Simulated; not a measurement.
# HfO2 (Fm-3m): modes against biaxial strain in the (001) plane, part 3 of 3

Aim: how do the optical modes of HfO2 (Fm-3m) shift and split under this strain?

DFT LDA, scalar-relativistic, plane waves, PAW; PAW set soft_1.

So far, mean high-frequency dielectric constant: step 5 (zone-centre response at rest) 5.40; step 7 (strain 4 %) 5.46.

## (9) Modes of this member: biaxial strain of -4 % in the (001) plane

The zone-centre modes follow for biaxial strain of -4 % in the (001) plane, with the response to a field.

Input file input.yaml:

```yaml
crystal:
  lattice:
    - [0.0, 2.4008315998, 2.5458982633]
    - [2.4008315998, 0.0, 2.5458982633]
    - [2.4008315998, 2.4008315998, 0.0]
  atoms:
    - { symbol: O, position: [0.25, 0.25, 0.25] }
    - { symbol: O, position: [0.75, 0.75, 0.75] }
    - { symbol: Hf, position: [0.0, 0.0, 0.0] }
kpoints:
  mp_grid: { grid: [8, 8, 8] }
hamiltonian:
  xc: lda
  pseudopotentials: { kind: paw, paw: { folder: soft_1 }, xc_functional: pbe }
scf:
  occupations: { method: fixed }
output:
  eigenvalues: true
phonons:
  method: dfpt
  dielectric: true
  rigid_motions: translations
```

Command:

```console
> dft run input.yaml --threads 8 --pin off --max-ram 20480MiB --backend cpu --events-out ev --progress --plain --runs-dir out
```

Numbers of over 12 decimals in the logs are rounded to 6 here.

Output:

```text
[...]
Crystal: 3 atoms, lattice volume = 29.349 Å³
Basis set: ecut = 420 eV, 561 PW (Γ), exchange–correlation on 48×48×48 points (8 copies of the dense FFT grid, shifted against one another)
Bands: 23, of which v1, the nominal top of the filled ones, is band 19 counted from 1 (18 counted from 0)
Symmetry: 16 space group operations
k-points: 260 of 512 (irreducible under 1 space group operation, time reversal used)
[...]
optical modes at Γ + LO–TO along q̂ = [1.0000, 0.0000, 0.0000]:
      ω (cm⁻¹)  modes    IR ((D/Å)²/amu)
[...]
optical modes at Γ + LO–TO along q̂ = [0.0000, 1.0000, 0.0000]:
      ω (cm⁻¹)  modes    IR ((D/Å)²/amu)
[...]
optical modes at Γ + LO–TO along q̂ = [0.0000, 0.0000, 1.0000]:
      ω (cm⁻¹)  modes    IR ((D/Å)²/amu)
        305.87      2            51.4231
        586.09      1             0.0000
        685.38      2             0.0000
        687.31      1            29.8570
[key lines of the parts left out:]
SCF converged after 9 iterations
Free energy (F): -16593.391572 eV
Fermi energy:    16.808356 eV
```

Run time: 61 s. Hardware: 8 threads of Arm Neoverse N1, shared host; peak memory 1.2 GiB; 7.1 min of CPU time.

Numbers from this step:

```yaml
sum_rule_residual_before_enforcement: 1.19e-4 eV/Å²
miss_of_the_charge_sum_rule: 8.46e-4 e
estimated_error_of_the_dielectric_tensor: 0.01467
estimated_error_of_the_born_charges: 0.02881 e
highest_optical_mode_at_the_zone_centre_no_lo_to_term: 685.4 cm⁻¹
lowest_optical_zone_centre_mode: 305.9 cm⁻¹
mean_high_frequency_dielectric_constant: 5.438
largest_born_charge_third_of_the_trace: 5.641 e
mean_static_dielectric_constant: 26.48
top_of_the_zone_centre_spectrum_with_the_field: 687.3 cm⁻¹
```

Without the LO-TO term. Patterns of degenerate modes are one choice out of their space. The modes at Γ (shares of kinetic energy by element, %):

```csv
mode,frequency (cm⁻¹),symmetry,O %,Hf %
1,0.0,acoustic,15,85
2,0.0,acoustic,15,85
3,0.0,acoustic,15,85
4,305.9,Eu,85,15
5,305.9,Eu,85,15
6,306.0,A2u,85,15
7,586.1,B1g,100,0
8,685.4,Eg,100,0
9,685.4,Eg,100,0
```

Transverse modes. Infrared lines, with heights relative to the strongest:

```csv
position (cm⁻¹),lines merged,relative intensity
306,2,100
586,1,0.0
685,1,0.0
```

Without the LO-TO term the lowest optical mode is real, 306 cm⁻¹, and the highest lies at 685.4 cm⁻¹.

## (10) The series together

The members are set side by side, also those not shown above.

Stress is positive in compression; energies are extrapolated to zero smearing, and E0 is that at rest; the axis is the normal of the plane; the edges not held and the atoms are relaxed in each cell. State of the crystal along the series:

```csv
strain (%),in-plane stress (GPa),free strain along [001] (%),E - E0 (meV/atom),gap on mesh (eV),ε∞ along the axis,"ε∞ across the axis, mean",ε0 along the axis,"ε0 across the axis, mean","largest Born charge in size, a third of the trace (e)","top mode with the field, highest of q along x, y and z (cm⁻¹)"
-4,31.08,1.801,76.16,3.065,5.728,5.293,28.9,25.26,5.641,687.3
-3,22.55,1.31,42.07,3.292,5.625,5.308,29.9,26.81,5.625,673.3
-2,14.54,0.8474,18.34,3.487,5.538,5.331,31.15,28.79,5.61,658.9
-1,7.027,0.4114,4.466,3.635,5.461,5.36,32.75,31.36,5.599,644.6
0,0.00143,0,0,3.661,5.395,5.395,34.76,34.76,5.59,630.4
1,-6.559,-0.3823,4.271,3.518,5.338,5.435,37.28,39.32,5.583,619.7
2,-12.68,-0.7393,16.95,3.352,5.291,5.48,40.5,45.72,5.578,608.5
3,-18.37,-1.069,37.52,3.151,5.252,5.529,44.63,55.2,5.575,599.6
4,-23.67,-1.374,65.6,2.955,5.221,5.584,50.12,70.61,5.574,600
```

Without the LO-TO term; optical modes are counted from below at rest and tracked from member to member by their patterns, and modes that stay within 0.3 cm⁻¹ of each other stand once; labels, where given, are those at rest, then, where named, those of the strained cell; the edges not held and the atoms are relaxed in each cell. Optical modes along the series:

```csv
strain (%),optical mode 1 T1u to Eu pair part (cm⁻¹),optical mode 2 T1u to A2u single part (cm⁻¹),optical mode 3 T2g to Eg pair part (cm⁻¹),optical mode 4 T2g single part (cm⁻¹)
-4,305.9,306,685.4,586.1
-3,293.6,292,663.3,589.6
-2,279.9,277.8,641.1,592.5
-1,264.9,263.2,618.9,594.7
0,248.3,248.3,596.5,596.5
1,230.4,233.2,573.9,597.8
2,210.7,217.7,551.3,598.9
3,189,201.9,528.4,599.6
4,164.6,185.5,505.3,600
```

Value and slope at zero strain of a cubic (a lower polynomial where under five rows exist) through the rows within 2 % of rest. Slopes at rest:

```csv
mode,frequency (cm⁻¹),shift per percent of strain (cm⁻¹),shift per GPa of compressive stress (cm⁻¹)
optical mode 1 T1u to Eu pair part,248.4,-17.23,2.54
optical mode 2 T1u to A2u single part,248.4,-15,2.21
optical mode 3 T2g to Eg pair part,596.5,-22.46,3.31
optical mode 4 T2g single part,596.5,1.56,-0.23
```

## (11) Outcome

| Property | Result |
| --- | --- |
| members | 9 |
| highest optical mode at the zone centre (no LO-TO term), at rest | 596.5 cm⁻¹ |
| biaxial modulus in the (001) plane | 679 GPa |
| optical mode 1 T1u to Eu pair part, shift per percent | -17.23 cm⁻¹ |
| optical mode 2 T1u to A2u single part, shift per percent | -15.00 cm⁻¹ |
| optical mode 3 T2g to Eg pair part, shift per percent | -22.46 cm⁻¹ |
| optical mode 4 T2g single part, shift per percent | 1.56 cm⁻¹ |

The stress changes by 6.79 GPa for each percent, a biaxial modulus of 679 GPa in the (001) plane. For each percent the free edge responds with -0.40 %. The strain lowers the symmetry: the level at 596.5 cm⁻¹ splits, into 685.4 and 586.1 cm⁻¹ at -4 %. Within 2 % of rest optical mode 4 T2g single part bends away from a straight line, so a single slope holds only near rest. The fastest shift in the table of slopes is -22.5 cm⁻¹ for each percent (optical mode 3 T2g to Eg pair part), or 3.3 cm⁻¹ for each GPa of compressive stress. For small strain, the measured shift of a line that Raman or infrared light can see, divided by its slope, estimates the stress, if the state of stress is of this kind. For infrared-active modes these slopes hold for the transverse lines; longitudinal ones carry the field and shift otherwise. These are harmonic frequencies at zero temperature: anharmonic shifts, linewidths and thermal expansion are left out. Spin-orbit coupling is left out, which can matter for the heavy elements here. The PAW files were made for PBE; the program adapts parts of them to the functional of the run, but their partial waves stay those of PBE, an approximation that was not tested in this session. Only the zone centre was solved, so an instability at another wavevector cannot show here. The cubic phase of this oxide is a high-temperature one, known to be unstable at zero temperature to an oxygen mode at X.

[Logs are printed without paths, hosts, clocks, repeated set-up lines and the standing remarks that a program may print on its own settings, such as how far it seeks lower states.]

[Hosts, paths, dates, database ids (printed as entryN), source tags and the programs' standing remarks are cut or masked in the printed files.]
